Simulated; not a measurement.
## YSi2Ir2: parallel and opposed starts

Wanted: the moments of YSi2Ir2 and the energy of each order that was tried.

Calculated with an electronic-structure code; PBEsol; plane-wave spin-polarised DFT, collinear, default PAW files, self-consistent single point.

The database entry behind the starting cell differs from later determinations by our own check (c about 0.9 % long), so it need not match the best structure at ambient conditions.

### Step 1. The structure

Symmetry: I4/mmm, No. 139, tetragonal system. Conventional cell: a = 4.050 Å, b = 4.050 Å, c = 9.905 Å, α = 90.00°, β = 90.00°, γ = 90.00°. Nearest to Y lie 10 Si at 3.12 to 3.71 Å and 8 Ir at 3.20 Å. Si has 4 Ir at 2.37 Å and 1 Si at 2.48 Å and 5 Y at 3.12 to 3.71 Å nearest. Nearest to Ir lie 4 Si at 2.37 Å and 4 Ir at 2.86 Å and 4 Y at 3.20 Å. Farther neighbours are not listed.

Coordinates:

```cif
data_structure
_symmetry_space_group_name_H-M 'P 1'
_symmetry_Int_Tables_number 1
_cell_length_a 5.7209
_cell_length_b 5.7209
_cell_length_c 5.7209
_cell_angle_alpha 138.540
_cell_angle_beta 138.540
_cell_angle_gamma 60.077
_cell_volume 81.23
loop_
_atom_site_label
_atom_site_type_symbol
_atom_site_fract_x
_atom_site_fract_y
_atom_site_fract_z
_atom_site_occupancy
Y1 Y 0.00000 0.00000 0.00000 1
Si2 Si 0.37500 0.37500 0.00000 1
Si3 Si 0.62500 0.62500 0.00000 1
Ir4 Ir 0.75000 0.25000 0.50000 1
Ir5 Ir 0.25000 0.75000 0.50000 1
```

### Step 2. Start 1: ferro ++

A self-consistent run from these starting moments shows which magnetic state they lead to.

All moments start parallel, the simplest order.

input.yaml

```yaml
crystal:
  lattice:
    - [-2.025, 2.025, 4.9525]
    - [2.025, -2.025, 4.9525]
    - [2.025, 2.025, -4.9525]
  atoms:
    - { symbol: "Y", position: [0.0, 0.0, 0.0] }
    - { symbol: Si, position: [0.375, 0.375, 0.0] }
    - { symbol: Si, position: [0.625, 0.625, 0.0] }
    - { symbol: Ir, position: [0.75, 0.25, 0.5], spin: 1.0 }
    - { symbol: Ir, position: [0.25, 0.75, 0.5], spin: 1.0 }
magnetization:
  spin_polarized: true
kpoints:
  mp_grid: { grid: [12, 12, 12] }
hamiltonian:
  xc: pbesol
scf:
  occupations: { method: fermi_dirac, width: 0.1 }
  lower_state_search: "off"
checkpoint:
  write: ground.run
  compress: false
  write_wavefunctions: false
  write_every: 100000
output:
  write_density: true
  write_potential: true
  elf: true
  volumetric_format: npy
```

Command:

```
$ dft run input.yaml --threads 4 --pin off --max-ram 15360MiB --backend cpu --events-out ev --progress --plain --runs-dir out
```

Numbers of over 12 decimals in the logs are rounded to 6 here.

Log:

```text
Engine: dft, aarch64-unknown-linux-gnu
Pseudopotentials: kind: paw
Pseudopotential: Y, paw, valence charge 11, recommended cutoff 420 eV (normal), Y.paw
Pseudopotential: Si, paw, valence charge 4, recommended cutoff 420 eV (normal), Si.paw
Pseudopotential: Ir, paw, valence charge 17, recommended cutoff 420 eV (normal), Ir.paw
Functional definition: PBEsol
  exchange = pbesol_x
  correlation = pbesol_c
Crystal: 5 atoms, lattice volume = 81.233 Å³
Basis set: ecut = 420 eV, 1621 PW (Γ)
Bands: 33, of which v1, the nominal top of the filled ones, is band 27 counted from 1 (26 counted from 0)
Symmetry: 16 space group operations
Space group: I4/mmm (ITA 139), of the structure as read, at distance tolerance 4.3e-5 Å
Magnetic group: BNS 139.531 (UNI 1191), of the structure as read, at distance tolerance 4.3e-5 Å
k-points: 163 of 1728
Non-local potential: Y, projectors of the file, l = 0: 3, l = 1: 2, l = 2: 2, l = 3: 1
Non-local potential: Si, projectors of the file, l = 0: 2, l = 1: 2, l = 2: 2
Non-local potential: Ir, projectors of the file, l = 0: 3, l = 1: 2, l = 2: 2, l = 3: 1
PAW form: soft (Blöchl's): semilocal exchange-correlation on the pseudo side does not see the compensation charge
PAW frozen core: Y, regenerated for the run's functional, and the local potential with it (the file was generated under x = pbe(κ = 0.804, μ = 0.219515), c = pbe(β = 0.066725))
PAW frozen core: Si, regenerated for the run's functional, and the local potential with it (the file was generated under x = pbe(κ = 0.804, μ = 0.219515), c = pbe(β = 0.066725))
PAW frozen core: Ir, regenerated for the run's functional, and the local potential with it (the file was generated under x = pbe(κ = 0.804, μ = 0.219515), c = pbe(β = 0.066725))
PAW one-centre angular grid: Y, 590 points (default); XC on 64 Gauss nodes
PAW one-centre angular grid: Si, 110 points (default); XC on 64 Gauss nodes
PAW one-centre angular grid: Ir, 590 points (default); XC on 64 Gauss nodes
Initial density: superposition of atomic densities (chi_scale 0.1, normalization cell, long waves kept (reshape's long-wave potential 0.00 eV rms))
Starting moments: Σ|m| = 2 μB on 2 of 5 sites
Initial wavefunctions: pseudopotential atomic-orbital guess
Functional: x = pbesol(κ = 0.804, μ = 0.123457), c = pbesol(β = 0.046)
SCF iter   1: F=—  HF=-28642.459999 eV  |F-HF|=—  |Δ(HF+E_count)|=         —  Δρ=6.01e-2 (↑6.01e-2 ↓2.39e-2)  dr2=3.98e0  dr2_m=7.70e-1  M=0.194 μB ∫|m|=0.344 μB  β_m=0.30  ethr=3.10e-3  ⟨swp⟩=5.6  Hψ=42102  notcnv=0
preconditioner: auto → Kerker (q_TF=auto, 2.541 Å⁻¹)  [metal: Δε(μ)=0.005 eV  Ē_g=10.287 eV  σ=0.100 eV  W_gap=0.01  n_scr=32 (ndim 8)  ℏωp=24.4 eV  f_vac=0.000  D(μ)=1.65/eV (n_scr^D=10)]
spin=Collinear: Kerker preconditioning applied to the charge; magnetization (m = ρ↑ − ρ↓) channel mixes plain (no charge-response kernel on spin).
SCF iter   2: F=—  HF=-28641.907218 eV  |F-HF|=—  |Δ(HF+E_count)|=   5.53e-1  Δρ=3.81e-2 (↑3.81e-2 ↓1.99e-2)  dr2=1.05e0  dr2_m=4.19e-1  M=0.132 μB ∫|m|=0.255 μB  β_m=0.30  ethr=3.10e-3  ⟨swp⟩=2.2  Hψ=16581  notcnv=0
SCF iter   3: F=—  HF=-28641.727774 eV  |F-HF|=—  |Δ(HF+E_count)|=   1.79e-1  Δρ=1.98e-2 (↑1.75e-2 ↓1.98e-2)  dr2=1.14e-1  dr2_m=2.24e-1  M=0.094 μB ∫|m|=0.195 μB  β_m=0.30  ethr=1.99e-3  ⟨swp⟩=2.0  Hψ=16796  notcnv=0
SCF iter   4: F=—  HF=-28641.732444 eV  |F-HF|=—  |Δ(HF+E_count)|=   4.67e-3  Δρ=1.33e-2 (↑1.33e-2 ↓1.23e-2)  dr2=5.73e-3  dr2_m=1.20e-1  M=0.072 μB ∫|m|=0.154 μB  β_m=0.30  ethr=2.15e-4  ⟨swp⟩=2.1  Hψ=19283  notcnv=0
SCF iter   5: F=—  HF=-28641.747531 eV  |F-HF|=—  |Δ(HF+E_count)|=   1.51e-2  Δρ=9.47e-3 (↑9.47e-3 ↓9.31e-3)  dr2=1.39e-3  dr2_m=6.49e-2  M=0.054 μB ∫|m|=0.120 μB  β_m=0.30  ethr=1.08e-5  ⟨swp⟩=2.0  Hψ=14105  notcnv=0
SCF iter   6: F=—  HF=-28641.756401 eV  |F-HF|=—  |Δ(HF+E_count)|=   8.87e-3  Δρ=6.90e-3 (↑6.90e-3 ↓6.87e-3)  dr2=7.47e-5  dr2_m=3.53e-2  M=0.040 μB ∫|m|=0.093 μB  β_m=0.30  ethr=2.63e-6  ⟨swp⟩=2.0  Hψ=19422  notcnv=0
SCF iter   7: F=—  HF=-28641.761389 eV  |F-HF|=—  |Δ(HF+E_count)|=   4.99e-3  Δρ=5.10e-3 (↑5.08e-3 ↓5.10e-3)  dr2=4.38e-5  dr2_m=1.93e-2  M=0.030 μB ∫|m|=0.072 μB  β_m=0.30  ethr=1.41e-7  ⟨swp⟩=2.1  Hψ=15818  notcnv=0
Mixer restart at iter 7: flushing history
spin-set hold released at iteration 7 (site moments contracting): the magnetisation degrees of freedom join the quasi-Newton model from the next iteration; the mixer history was flushed
SCF iter   8: F=—  HF=-28641.764159 eV  |F-HF|=—  |Δ(HF+E_count)|=   2.77e-3  Δρ=3.78e-3 (↑3.76e-3 ↓3.78e-3)  dr2=2.82e-5  dr2_m=1.06e-2  M=0.022 μB ∫|m|=0.056 μB  β_m=0.65  ethr=8.26e-8  ⟨swp⟩=2.2  Hψ=16714  notcnv=0
SCF iter   9: F=—  HF=-28641.767702 eV  |F-HF|=—  |Δ(HF+E_count)|=   3.54e-3  Δρ=1.45e-4 (↑1.45e-4 ↓1.45e-4)  dr2=2.03e-6  dr2_m=1.54e-5  M=0.001 μB ∫|m|=0.006 μB  β_m=0.82  ethr=5.32e-8  ⟨swp⟩=3.0  Hψ=24280  notcnv=0
SCF iter  10: F=—  HF=-28641.767722 eV  |F-HF|=—  |Δ(HF+E_count)|=   2.01e-5  Δρ=5.26e-5 (↑4.79e-5 ↓5.26e-5)  dr2=5.32e-7  dr2_m=1.84e-6  M=0.000 μB ∫|m|=0.002 μB  β_m=0.91  ethr=3.83e-9  ⟨swp⟩=2.0  Hψ=19672  notcnv=0
iter 11 did not close the SCF: its close was put off for a magnetic moment that had not settled (scf_convergence_deferred on its scf_iter line)
SCF iter  11: F=-28641.767725 eV  HF=-28641.767725 eV  |F-HF|=6.89e-8  |Δ(HF+E_count)|=   2.72e-6  Δρ=3.65e-6 (↑3.50e-6 ↓3.65e-6)  dr2=9.34e-8  dr2_m=2.19e-9  M=0.000 μB ∫|m|=0.000 μB  β_m=0.96  ethr=1.89e-10  ⟨swp⟩=2.0  Hψ=38968  notcnv=0
iter 12 did not close the SCF: its close was put off for a magnetic moment that had not settled (scf_convergence_deferred on its scf_iter line)
SCF iter  12: F=-28641.767725 eV  HF=-28641.767725 eV  |F-HF|=1.29e-8  |Δ(HF+E_count)|=   1.09e-8  Δρ=2.19e-6 (↑2.19e-6 ↓1.79e-6)  dr2=1.89e-8  dr2_m=2.02e-10  M=0.000 μB ∫|m|=0.000 μB  β_m=0.96  ethr=1.76e-10  ⟨swp⟩=1.0  Hψ=26537  notcnv=0
iter 13 did not close the SCF: its close was put off for a magnetic moment that had not settled (scf_convergence_deferred on its scf_iter line)
SCF iter  13: F=-28641.767725 eV  HF=-28641.767725 eV  |F-HF|=4.80e-10  |Δ(HF+E_count)|=   5.53e-9  Δρ=4.75e-7 (↑3.99e-7 ↓4.75e-7)  dr2=8.00e-10  dr2_m=8.72e-11  M=-0.000 μB ∫|m|=0.000 μB  β_m=0.98  ethr=3.57e-11  ⟨swp⟩=1.0  Hψ=27478  notcnv=0
SCF iter  14: F=-28641.767725 eV  HF=-28641.767725 eV  |F-HF|=7.28e-12  |Δ(HF+E_count)|=  1.46e-11  Δρ=6.69e-8 (↑6.69e-8 ↓5.49e-8)  dr2=5.50e-12  dr2_m=2.09e-12  M=-0.000 μB ∫|m|=0.000 μB  ethr=1.51e-12  ⟨swp⟩=1.0  Hψ=27603  notcnv=0
the search or the solves at the SCF's close seem to have found levels that the self-consistency loop had missed (the run counts 1). By its estimate they hold under 1e-12 electrons; where the run keeps them, the occupations were computed again with them
WARN: the starting moments were not kept: the SCF closed with an absolute magnetisation of 2.6e-6 μB, where they sum to 2 μB in size (2 sites). That is at most 0.1 of that sum. Measured as dr2_m measures the in/out step, that magnetisation stands 3.7e-13 eV from none, at or under the dr2_threshold of 1.0e-7 eV: it is no larger than a step whose dr2_m would equal this threshold. The system may hold no moment; this SCF [...]
SCF 1 converged in 14 iterations: F = -28641.767725 eV  dr2 = 5.50e-12
  greatest PAW one-centre occupation: 1.000 electrons in one spin orbital (limit 2), on the Ir atom at site 4 (counted from 0), in its partial waves of l = 0
SCF converged after 14 iterations
Magnetization: -0.0000 μB (26.5000 up, 26.5000 down)
Absolute magnetization: 0.0000 μB (∫|ρ↑−ρ↓|, with the PAW one-centre terms)
Spin contamination: 0.0000 ħ² per cell (⟨S²⟩ above its minimum at these occupations)
Per-site moments (μB) at R_I (Å): [(-3.502142085818899e-7, 1.286987), (-4.641333423426333e-8, 0.979075), (-4.6413334235334374e-8, 0.979075), (-1.1586226876842932e-7, 0.979075), (-1.1586226875424337e-7, 0.979075)]
Free energy (F): -28641.767725 eV
Harris-Foulkes:  -28641.767725 eV  (|F-HF|=7.28e-12)
Internal energy: -28641.714282 eV  (E = F + TS)
E sigma→0 (E₀):  -28641.741003 eV
Entropy (-TS):   -0.053443 eV (-10.689 meV/atom)
Fermi energy:    16.522609 eV
--- Per-component energies (eV) ---
  E_band       = -440.638957
  E_kinetic    = 1645.093685
  E_local      = -4370.120076  (includes V_loc(G=0)·N_el)
  E_nonlocal   = 253.007822
  E_hartree    = 1730.488513
  E_xc         = -820.768869
  E_vxc        = -900.052403  (∫ρ·V_xc dr)
  E_paw        = -21949.376625  (= ΣΔE_a)
  E_vpaw       = -529.545289  (= ΣTr[D̂ρ^β])
  E_aug_tail   = 0.000162  (compensation charges beyond the density's cutoff)
  E_ewald      = -5130.781358
  E_core_change = 0.742464  (= ΣΔE_core)
  E_smearing   = -0.053443  (= −TS)
  E_closure    = 0.000000  (closes the sum)
  Σ components = -28641.767725   (vs F -28641.767725, Δ=0.00e0)
--- Band table (eV; the first three rows and the last of 326) ---
  k-point 0 ↑: bands = [... 23 lower, 15.2399, 15.2490, 15.2490, 15.8268, 17.0547, 18.9960, 18.9960, 19.1589, ... 2 higher]
  k-point 1 ↑: bands = [... 23 lower, 14.9512, 15.0484, 15.1902, 15.7766, 17.2080, 17.8625, 19.2665, 19.7025, ... 2 higher]
  k-point 2 ↑: bands = [... 23 lower, 14.4871, 14.6041, 15.0589, 15.6643, 17.0520, 17.4292, 19.8931, 19.9244, ... 2 higher]
  k-point 162 ↓: bands = [... 23 lower, 15.8970, 15.8970, 16.2429, 17.0545, 18.2231, 18.7084, 20.0710, 20.0710, ... 2 higher]
```

Run time: 20 s. Hardware: 4 threads of Arm Neoverse V2, shared host; peak memory 0.83 GiB.

Reading the cycles: dr2 is the Hartree energy of the density residual (eV), the measure of convergence; HF is the Harris–Foulkes estimate of the energy, which meets the free energy F at convergence.

The site moment vanishes on all atoms.

The run ends non-magnetic by the rule used here (no moment over 0.15 μB; the largest is 0.000).

Valence density in the ac plane of the conventional cell at fractional y = 0.000, with atoms of Y and Si and Ir within 0.2 Å of it. It is the smooth field of the valence electrons, not physical close to the nuclei.

Ten even steps from '_' (0.1 e/Å³) to '@' (8.9 e/Å³), each cell a mean:
```
----::________________..::--
::..____________________....
____________________________
____________....____________
________..--++**==::________
________::**@@@@%%==..______
________..++%%@@##--..______
__________..----::..________
____________________________
____________________________
____________________________
____________________________
____________________________
____________________________
____________________________
____________....____________
________..--++**==::________
________::**@@@@%%==..______
________..++%%@@##--..______
__________..----::..________
____________________________
____________________________
--::..__________________..::
----::________________..----
```
Columns run along a (4.0 Å), rows up along c (9.9 Å), edges of the conventional cell, whose origin can differ from the input's. Atoms in or near the plane, at fractional coordinates: Y at (0.00, 0.00), Si at (0.00, 0.38), Si at (0.00, 0.62), Ir at (0.50, 0.75), Ir at (0.50, 0.25).

ELF in the ac plane of the conventional cell at fractional y = 0.000, with atoms of Y and Si and Ir within 0.2 Å of it. It is the smooth field of the valence electrons, not physical close to the nuclei.

Ten even steps from '0' (0.08) to '9' (0.86), each cell a mean:
```
79950011102798
88521233210378
21112333332012
00123334333200
11224666653221
22335765774232
34545765764454
24664455545653
32575433346742
33576443456642
77764333345677
99853211124689
99764222234689
55665433346665
32576433456632
22675433346742
34654666654553
34435765764343
12224765763221
01223455543210
00023333332100
54201333321134
99830122201589
58960011002897
```
Columns run along a (4.0 Å), rows up along c (9.9 Å), edges of the conventional cell, whose origin can differ from the input's. Atoms in or near the plane, at fractional coordinates: Y at (0.00, 0.00), Si at (0.00, 0.38), Si at (0.00, 0.62), Ir at (0.50, 0.75), Ir at (0.50, 0.25).

### Step 3. Order 2, typed as antiferro q=(0,1/2,0) +−+−

Wavevectors q are in fractions of the reciprocal vectors of the first cell as typed.

Now an order with opposed moments, at the same cutoff and smearing.

The cell is doubled to 10 atoms to hold this order.

input.yaml, the sections that differ from step 2:

```yaml
crystal:
  lattice:
    - [-2.025, 2.025, 4.9525]
    - [4.05, -4.05, 9.905]
    - [2.025, 2.025, -4.9525]
  atoms:
    - { symbol: "Y", position: [0.0, 0.0, 0.0] }
    - { symbol: "Y", position: [0.0, 0.5, 0.0] }
    - { symbol: Si, position: [0.375, 0.1875, 0.0] }
    - { symbol: Si, position: [0.375, 0.6875, 0.0] }
    - { symbol: Si, position: [0.625, 0.3125, 0.0] }
    - { symbol: Si, position: [0.625, 0.8125, 0.0] }
    - { symbol: Ir, position: [0.75, 0.125, 0.5], spin: 1.0 }
    - { symbol: Ir, position: [0.75, 0.625, 0.5], spin: -1.0 }
    - { symbol: Ir, position: [0.25, 0.375, 0.5], spin: 1.0 }
    - { symbol: Ir, position: [0.25, 0.875, 0.5], spin: -1.0 }
kpoints:
  mp_grid: { grid: [12, 6, 12] }
# magnetization, hamiltonian, scf, checkpoint: as in step 2
# output: removed
```

Log:

```text
[...]
Crystal: 10 atoms, lattice volume = 162.467 Å³
Basis set: ecut = 420 eV, 3203 PW (Γ)
Bands: 66, of which v1, the nominal top of the filled ones, is band 53 counted from 1 (52 counted from 0)
Symmetry: 4 space group operations
[...]
k-points: 242 of 864
[...]
Starting moments: Σ|m| = 4 μB on 4 of 10 sites
Starting magnetic order: antiferromagnet; a translation exchanges its spin sublattices: spin-degenerate at every k-point
[...]
SCF iter   1: F=—  HF=-57284.955489 eV  |F-HF|=—  |Δ(HF+E_count)|=         —  Δρ=4.47e-2 (↑4.47e-2 ↓4.47e-2)  dr2=7.91e0  dr2_m=1.41e0  M=0.000 μB ∫|m|=0.794 μB  β_m=0.30  ethr=3.10e-3  ⟨swp⟩=5.7  Hψ=59296  notcnv=0  defer=51
[...]
SCF iter  14: F=-57283.535450 eV  HF=-57283.535450 eV  |F-HF|=7.28e-11  |Δ(HF+E_count)|=   1.16e-9  Δρ=8.61e-8 (↑8.61e-8 ↓8.61e-8)  dr2=1.06e-10  dr2_m=3.63e-12  M=0.000 μB ∫|m|=0.000 μB  ethr=3.98e-12  ⟨swp⟩=1.0  Hψ=39093  notcnv=0
[...]
SCF 1 converged in 14 iterations: F = -57283.535450 eV  dr2 = 1.06e-10
[...]
SCF converged after 14 iterations
Magnetization: 0.0000 μB (53.0000 up, 53.0000 down)
Absolute magnetization: 0.0000 μB (∫|ρ↑−ρ↓|, with the PAW one-centre terms)
[...]
Per-site moments (μB) at R_I (Å): [(-9.786371822322136e-17, 1.286987), (9.786373703557679e-17, 1.286987), (1.7353657120493948e-8, 0.979075), (-1.7353657120493958e-8, 0.979075), (1.7353657084154527e-8, 0.979075), (-1.7353657084154524e-8, 0.979075), (-2.870534916242208e-7, 0.979075), (2.8705349162422085e-7, 0.979075), (-2.8705349167110963e-7, 0.979075), (2.8705349167110953e-7, 0.979075)]
Free energy (F): -57283.535450 eV
[...]
Internal energy: -57283.428564 eV  (E = F + TS)
E sigma→0 (E₀):  -57283.482007 eV
Entropy (-TS):   -0.106886 eV (-10.689 meV/atom)
Fermi energy:    16.522608 eV
[...]
```

Wall time 52 s (4 threads); peak memory 2.6 GiB.

The site moment vanishes on all atoms.

The run ends non-magnetic by the rule used here (no moment over 0.15 μB; the largest is 0.000).

### Step 4. Outcome

```yaml
lowest_state_found: non-magnetic
starts_that_kept_a_moment: 0 of 2
```

In words: None of the 2 starts keeps a moment, so these runs find no magnetism at this level; orders in larger cells may still exist. The runs' energies spread over under 0.001 meV an atom.

Caveats: Only free energies at a smearing of 0.1 eV are compared; with states at the Fermi level the differences shift at zero width. Only 1 distinct end states were reached, which is no proof of the ground state: further patterns and wavevectors are not in the ranking. The cell is a database entry; whether it is the phase that this substance takes at low temperature was not checked, so the results belong to this structure alone. The program's own search for lower states was off in the run that this rests on.

[Logs and program files are shortened in this print: banners, set-up blocks, solver, clock and traceback lines can be left out without a mark of their own.]

[Logs are printed without paths, hosts, clocks, repeated set-up lines and the standing remarks that a program may print on its own settings, such as how far it seeks lower states.]

[Hosts, paths, dates, database ids (printed as entryN), source tags and the programs' standing remarks are cut or masked in the printed files.]

[Where a cell is said to come from a database of computed structures, the database is the Materials Project.]
